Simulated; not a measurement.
# Magnetic state of FeO from several starts

Does FeO prefer parallel or opposed moments?

Method: PBEsol with U = 4.5 eV on Fe d; plane-wave spin-polarised DFT, collinear, PAW, self-consistent single point; PAW set soft_1.

Report form: the programs' logs are mostly left out.

In doubt: warnings of the run leave room for a lower electronic state (step 2), so energies may not be the lowest and differences between runs may mislead.

**1. Set-up**

It takes space group I4/mmm (No. 139, tetragonal). The conventional cell has a = 3.204 Å, b = 3.204 Å, c = 4.167 Å, α = 90.00°, β = 90.00°, γ = 90.00°. Nearest to Fe lie 6 O at 2.08 to 2.27 Å. Nearest to O lie 6 Fe at 2.08 to 2.27 Å. Farther neighbours and most contacts between anions are not listed.

**2. Start 1: ferro ++**

The density is converged from the given moments; the state reached depends on that start.

All moments start parallel, the simplest order.

File input.yaml:

```yaml
crystal:
  lattice:
    - [2.6281662533, -1.6021035014, 0.0]
    - [2.6281662533, 1.6021035014, 0.0]
    - [-1.3498295265, 0.0, 5.080058609]
  atoms:
    - { symbol: Fe, position: [0.5, 0.5, 0.5], spin: 4.0 }
    - { symbol: Fe, position: [0.0, 0.0, 0.0], spin: 4.0 }
    - { symbol: O, position: [0.75, 0.75, 0.25] }
    - { symbol: O, position: [0.25, 0.25, 0.75] }
magnetization:
  spin_polarized: true
kpoints:
  mp_grid: { grid: [10, 10, 6] }
hamiltonian:
  xc: pbesol
  hubbard:
    sites: [{ species: Fe, l: d, u_eff: 4.5 }]
    projectors: ortho-atomic
  pseudopotentials: { kind: paw, paw: { folder: soft_1 }, xc_functional: pbe }
scf:
  occupations: { method: fermi_dirac, width: 0.05 }
checkpoint:
  write: ground.run
  compress: false
  write_wavefunctions: false
  write_every: 100000
```

On the command line:

```bash
$ dft run input.yaml --threads 4 --pin off --max-ram 8192MiB --backend cpu --events-out ev --progress --plain --runs-dir out
```

The job ended after 2.7 min (4 threads of Arm Neoverse V1, shared host; peak memory 2.4 GiB).

Site moment by atom:

```tsv
atom	site moment (μB)
Fe1	3.42
Fe2	3.42
O3	0.18
O4	0.18
```

The run ends ferromagnetic, with moments up to 3.42 μB.

**3. Start 2: antiferro q=(1/2,1/2,0) +−+−**

Wavevectors q are in fractions of the reciprocal vectors of the first cell as typed.

Now an order with opposed moments, at the same cutoff and smearing.

To compare like with like, the orbital state of the lowest run so far is carried over.

The cell is doubled to 8 atoms to hold this order.

File input.yaml:

```yaml
crystal:
  lattice:
    - [5.2563325066, -3.2042070028, 0.0]
    - [5.2563325066, 0.0, 0.0]
    - [-1.3498295265, 0.0, 5.080058609]
  atoms:
    - { symbol: Fe, position: [0.0, 0.5, 0.5], spin: 4.0 }
    - { symbol: Fe, position: [0.5, 0.5, 0.5], spin: -4.0 }
    - { symbol: Fe, position: [0.0, 0.0, 0.0], spin: 4.0 }
    - { symbol: Fe, position: [0.5, 0.0, 0.0], spin: -4.0 }
    - { symbol: O, position: [0.0, 0.75, 0.25] }
    - { symbol: O, position: [0.5, 0.75, 0.25] }
    - { symbol: O, position: [0.0, 0.25, 0.75] }
    - { symbol: O, position: [0.5, 0.25, 0.75] }
magnetization:
  spin_polarized: true
kpoints:
  mp_grid: { grid: [5, 10, 6] }
hamiltonian:
  xc: pbesol
  hubbard:
    occupation_matrices:
      a0_more:
        matrix:
          - [0.998, -0.0001, 0.0, -0.0001, 0.0]
          - [-0.0001, 0.9949, 0.0, -0.002, -0.0001]
          - [0.0, 0.0, 0.9974, 0.0, 0.0005]
          - [-0.0001, -0.002, 0.0, 0.9965, -0.0001]
          - [0.0, -0.0001, 0.0005, -0.0001, 0.9976]
      a0_less:
        matrix:
          - [0.0781, -0.0909, -0.0299, 0.1507, -0.0361]
          - [-0.0909, 0.3632, 0.0758, -0.3507, 0.0934]
          - [-0.0299, 0.0758, 0.0922, -0.1141, 0.0096]
          - [0.1507, -0.3507, -0.1141, 0.6573, -0.146]
          - [-0.0361, 0.0934, 0.0096, -0.146, 0.0886]
      a1_more:
        matrix:
          - [0.998, -0.0001, 0.0, -0.0001, 0.0]
          - [-0.0001, 0.9949, 0.0, -0.002, 0.0001]
          - [0.0, 0.0, 0.9974, 0.0, 0.0005]
          - [-0.0001, -0.002, 0.0, 0.9965, 0.0001]
          - [0.0, 0.0001, 0.0005, 0.0001, 0.9976]
      a1_less:
        matrix:
          - [0.0781, -0.0909, 0.0299, 0.1507, 0.0361]
          - [-0.0909, 0.3632, -0.0758, -0.3507, -0.0934]
          - [0.0299, -0.0758, 0.0922, 0.1141, 0.0096]
          - [0.1507, -0.3507, 0.1141, 0.6573, 0.146]
          - [0.0361, -0.0934, 0.0096, 0.146, 0.0886]
    sites:
      - { site: 0, l: d, u_eff: 4.5, starting_ns: [{ spin: up, occupation_matrix: a0_more }, { spin: down, occupation_matrix: a0_less }] }
      - { site: 1, l: d, u_eff: 4.5, starting_ns: [{ spin: up, occupation_matrix: a0_less }, { spin: down, occupation_matrix: a0_more }] }
      - { site: 2, l: d, u_eff: 4.5, starting_ns: [{ spin: up, occupation_matrix: a1_more }, { spin: down, occupation_matrix: a1_less }] }
      - { site: 3, l: d, u_eff: 4.5, starting_ns: [{ spin: up, occupation_matrix: a1_less }, { spin: down, occupation_matrix: a1_more }] }
    projectors: ortho-atomic
  pseudopotentials: { kind: paw, paw: { folder: soft_1 }, xc_functional: pbe }
scf:
  occupations: { method: fermi_dirac, width: 0.05 }
  lower_state_search: "off"
checkpoint:
  write: ground.run
  compress: false
  write_wavefunctions: false
  write_every: 100000
```

It took 91 s on 4 threads; peak memory 1.1 GiB; 6 min of CPU time.

Site moment by atom:

```tsv
atom	site moment (μB)
Fe1	3.41
Fe2	-3.41
Fe3	3.41
Fe4	-3.41
O5	-0.02
O6	0.02
O7	-0.02
O8	0.02
```

The run ends antiferromagnetic, with moments up to 3.41 μB, 10.9 meV an atom below the first run in free energy.

**4. Run 3 (antiferro +−)**

The shells start from the occupation matrices of the lowest run so far, in the hope that the orders share one orbital state.

File input.yaml:

```yaml
crystal:
  lattice:
    - [2.6281662533, -1.6021035014, 0.0]
    - [2.6281662533, 1.6021035014, 0.0]
    - [-1.3498295265, 0.0, 5.080058609]
  atoms:
    - { symbol: Fe, position: [0.5, 0.5, 0.5], spin: 4.0 }
    - { symbol: Fe, position: [0.0, 0.0, 0.0], spin: -4.0 }
    - { symbol: O, position: [0.75, 0.75, 0.25] }
    - { symbol: O, position: [0.25, 0.25, 0.75] }
magnetization:
  spin_polarized: true
kpoints:
  mp_grid: { grid: [10, 10, 6] }
hamiltonian:
  xc: pbesol
  hubbard:
    occupation_matrices:
      a0_more:
        matrix:
          - [0.9971, -0.0005, 0.0, 0.0003, 0.0]
          - [-0.0005, 0.9948, 0.0, -0.0019, 0.0]
          - [0.0, 0.0, 0.9965, 0.0, 0.0002]
          - [0.0003, -0.0019, 0.0, 0.9964, 0.0]
          - [0.0, 0.0, 0.0002, 0.0, 0.9967]
      a0_less:
        matrix:
          - [0.3229, -0.2458, -0.0001, 0.3576, -0.0001]
          - [-0.2458, 0.3257, 0.0001, -0.2744, 0.0001]
          - [-0.0001, 0.0001, 0.0652, -0.0001, -0.0186]
          - [0.3576, -0.2744, -0.0001, 0.5146, -0.0001]
          - [-0.0001, 0.0001, -0.0186, -0.0001, 0.0553]
      a1_more:
        matrix:
          - [0.9971, -0.0005, 0.0, 0.0003, 0.0]
          - [-0.0005, 0.9948, 0.0, -0.0019, 0.0]
          - [0.0, 0.0, 0.9965, 0.0, 0.0002]
          - [0.0003, -0.0019, 0.0, 0.9964, 0.0]
          - [0.0, 0.0, 0.0002, 0.0, 0.9967]
      a1_less:
        matrix:
          - [0.3229, -0.2458, 0.0001, 0.3576, 0.0001]
          - [-0.2458, 0.3257, -0.0001, -0.2744, -0.0001]
          - [0.0001, -0.0001, 0.0652, 0.0001, -0.0186]
          - [0.3576, -0.2744, 0.0001, 0.5146, 0.0001]
          - [0.0001, -0.0001, -0.0186, 0.0001, 0.0553]
    sites:
      - { site: 0, l: d, u_eff: 4.5, starting_ns: [{ spin: up, occupation_matrix: a0_more }, { spin: down, occupation_matrix: a0_less }] }
      - { site: 1, l: d, u_eff: 4.5, starting_ns: [{ spin: up, occupation_matrix: a1_less }, { spin: down, occupation_matrix: a1_more }] }
    projectors: ortho-atomic
  pseudopotentials: { kind: paw, paw: { folder: soft_1 }, xc_functional: pbe }
scf:
  occupations: { method: fermi_dirac, width: 0.05 }
  lower_state_search: "off"
checkpoint:
  write: ground.run
  compress: false
  write_wavefunctions: false
  write_every: 100000
```

The job ended after 27 s (4 threads; peak memory 0.9 GiB).

Site moment by atom:

```tsv
atom	site moment (μB)
Fe1	3.38
Fe2	-3.38
O3	0.00
O4	0.00
```

The run ends antiferromagnetic, with moments up to 3.38 μB, 32.3 meV an atom below the first run in free energy.

**5. Run 4 (antiferro q=(1/2,1/2,1/2) +−+−)**

The shells start from the occupation matrices of the lowest run so far, in the hope that the orders share one orbital state.

This order needs a doubled cell of 8 atoms.

File input.yaml:

```yaml
crystal:
  lattice:
    - [5.2563325066, -3.2042070028, 0.0]
    - [5.2563325066, 0.0, 0.0]
    - [1.2783367268, -1.6021035014, 5.080058609]
  atoms:
    - { symbol: Fe, position: [0.75, 0.5, 0.5], spin: 4.0 }
    - { symbol: Fe, position: [0.25, 0.5, 0.5], spin: -4.0 }
    - { symbol: Fe, position: [0.0, 0.0, 0.0], spin: 4.0 }
    - { symbol: Fe, position: [0.5, 0.0, 0.0], spin: -4.0 }
    - { symbol: O, position: [0.875, 0.75, 0.25] }
    - { symbol: O, position: [0.375, 0.75, 0.25] }
    - { symbol: O, position: [0.625, 0.25, 0.75] }
    - { symbol: O, position: [0.125, 0.25, 0.75] }
magnetization:
  spin_polarized: true
kpoints:
  mp_grid: { grid: [10, 10, 10] }
hamiltonian:
  xc: pbesol
  hubbard:
    occupation_matrices:
      a0_more:
        matrix:
          - [0.9976, -0.0003, 0.0, 0.0, 0.0]
          - [-0.0003, 0.9936, 0.0, -0.0029, 0.0]
          - [0.0, 0.0, 0.9964, 0.0, 0.0013]
          - [0.0, -0.0029, 0.0, 0.9959, 0.0]
          - [0.0, 0.0, 0.0013, 0.0, 0.9963]
      a0_less:
        matrix:
          - [0.3516, -0.2525, 0.0, 0.3672, 0.0]
          - [-0.2525, 0.3299, 0.0, -0.2531, 0.0]
          - [0.0, 0.0, 0.0667, 0.0, -0.0231]
          - [0.3672, -0.2531, 0.0, 0.4987, 0.0]
          - [0.0, 0.0, -0.0231, 0.0, 0.0612]
      a1_more:
        matrix:
          - [0.9976, -0.0003, 0.0, 0.0, 0.0]
          - [-0.0003, 0.9936, 0.0, -0.0029, 0.0]
          - [0.0, 0.0, 0.9964, 0.0, 0.0013]
          - [0.0, -0.0029, 0.0, 0.9959, 0.0]
          - [0.0, 0.0, 0.0013, 0.0, 0.9963]
      a1_less:
        matrix:
          - [0.3516, -0.2525, 0.0, 0.3672, 0.0]
          - [-0.2525, 0.3299, 0.0, -0.2531, 0.0]
          - [0.0, 0.0, 0.0667, 0.0, -0.0231]
          - [0.3672, -0.2531, 0.0, 0.4987, 0.0]
          - [0.0, 0.0, -0.0231, 0.0, 0.0612]
    sites:
      - { site: 0, l: d, u_eff: 4.5, starting_ns: [{ spin: up, occupation_matrix: a0_more }, { spin: down, occupation_matrix: a0_less }] }
      - { site: 1, l: d, u_eff: 4.5, starting_ns: [{ spin: up, occupation_matrix: a0_less }, { spin: down, occupation_matrix: a0_more }] }
      - { site: 2, l: d, u_eff: 4.5, starting_ns: [{ spin: up, occupation_matrix: a1_more }, { spin: down, occupation_matrix: a1_less }] }
      - { site: 3, l: d, u_eff: 4.5, starting_ns: [{ spin: up, occupation_matrix: a1_less }, { spin: down, occupation_matrix: a1_more }] }
    projectors: ortho-atomic
  pseudopotentials: { kind: paw, paw: { folder: soft_1 }, xc_functional: pbe }
scf:
  occupations: { method: fermi_dirac, width: 0.05 }
  lower_state_search: "off"
checkpoint:
  write: ground.run
  compress: false
  write_wavefunctions: false
  write_every: 100000
```

Elapsed: 2.6 min, on 4 threads; peak memory 2.4 GiB; 10 min of CPU time.

The run ends antiferromagnetic, with moments up to 3.39 μB, 22.7 meV an atom below the first run in free energy.

**6. Order 5, typed as antiferro q=(0,1/2,1/2) +−−+**

To compare like with like, the orbital state of the lowest run so far is carried over.

The cell is doubled to 8 atoms to hold this order.

This run holds the same structure in another cell (a 6.156 → 3.078 Å, b 5.256 → 6.156 Å, α 76.5 → 69.4°, β 69.4 → 87.3°, γ 31.4 → 62.7°).

input.yaml, as its differences from that of step 5:

```diff
@@ -2,14 +2,14 @@
   lattice:
-    - [5.2563325066, -3.2042070028, 0.0]
-    - [5.2563325066, 0.0, 0.0]
-    - [1.2783367268, -1.6021035014, 5.080058609]
+    - [2.6281662533, -1.6021035014, 0.0]
+    - [5.2563325066, 3.2042070028, 0.0]
+    - [1.2783367268, 1.6021035014, 5.080058609]
   atoms:
-    - { symbol: Fe, position: [0.75, 0.5, 0.5], spin: 4.0 }
-    - { symbol: Fe, position: [0.25, 0.5, 0.5], spin: -4.0 }
-    - { symbol: Fe, position: [0.0, 0.0, 0.0], spin: 4.0 }
-    - { symbol: Fe, position: [0.5, 0.0, 0.0], spin: -4.0 }
-    - { symbol: O, position: [0.875, 0.75, 0.25] }
-    - { symbol: O, position: [0.375, 0.75, 0.25] }
-    - { symbol: O, position: [0.625, 0.25, 0.75] }
-    - { symbol: O, position: [0.125, 0.25, 0.75] }
+    - { symbol: Fe, position: [0.5, 0.0, 0.5], spin: 4.0 }
+    - { symbol: Fe, position: [0.5, 0.5, 0.5], spin: -4.0 }
+    - { symbol: Fe, position: [0.0, 0.0, 0.0], spin: -4.0 }
+    - { symbol: Fe, position: [0.0, 0.5, 0.0], spin: 4.0 }
+    - { symbol: O, position: [0.75, 0.25, 0.25] }
+    - { symbol: O, position: [0.75, 0.75, 0.25] }
+    - { symbol: O, position: [0.25, 0.75, 0.75] }
+    - { symbol: O, position: [0.25, 0.25, 0.75] }
 magnetization:
@@ -53,4 +53,4 @@
       - { site: 1, l: d, u_eff: 4.5, starting_ns: [{ spin: up, occupation_matrix: a0_less }, { spin: down, occupation_matrix: a0_more }] }
-      - { site: 2, l: d, u_eff: 4.5, starting_ns: [{ spin: up, occupation_matrix: a1_more }, { spin: down, occupation_matrix: a1_less }] }
-      - { site: 3, l: d, u_eff: 4.5, starting_ns: [{ spin: up, occupation_matrix: a1_less }, { spin: down, occupation_matrix: a1_more }] }
+      - { site: 2, l: d, u_eff: 4.5, starting_ns: [{ spin: up, occupation_matrix: a1_less }, { spin: down, occupation_matrix: a1_more }] }
+      - { site: 3, l: d, u_eff: 4.5, starting_ns: [{ spin: up, occupation_matrix: a1_more }, { spin: down, occupation_matrix: a1_less }] }
     projectors: ortho-atomic
```

It took 6.4 min on 4 threads; peak memory 4 GiB.

Residual by cycle:

cycle, log10 residual and a bar from the least value:
```
        1        1.3 ##############################
        5       -2.0 ##################
       10       -5.9 #####
       14       -6.2 ###
       19       -5.6 ######
       23       -5.0 ########
       28       -6.2 ###
       32       -5.3 #######
       37       -5.9 #####
       41       -6.9 #
       46       -7.1 #
       50       -7.2
```

The run was cut off at its time limit.

After 50 cycles the residual stands at 5.9e-8.

The program's message: “Error: SIGTERM received: cancelled by the caller after 50 completed SCF iterations”

[end of part 1 of 2]

[Logs and program files are shortened in this print: banners, set-up blocks, solver, clock and traceback lines can be left out without a mark of their own.]

[Logs are printed without paths, hosts, clocks, repeated set-up lines and the standing remarks that a program may print on its own settings, such as how far it seeks lower states.]

[Hosts, paths, dates, database ids (printed as entryN), source tags and the programs' standing remarks are cut or masked in the printed files.]

[Where a cell is said to come from a database of computed structures, the database is the Materials Project.]
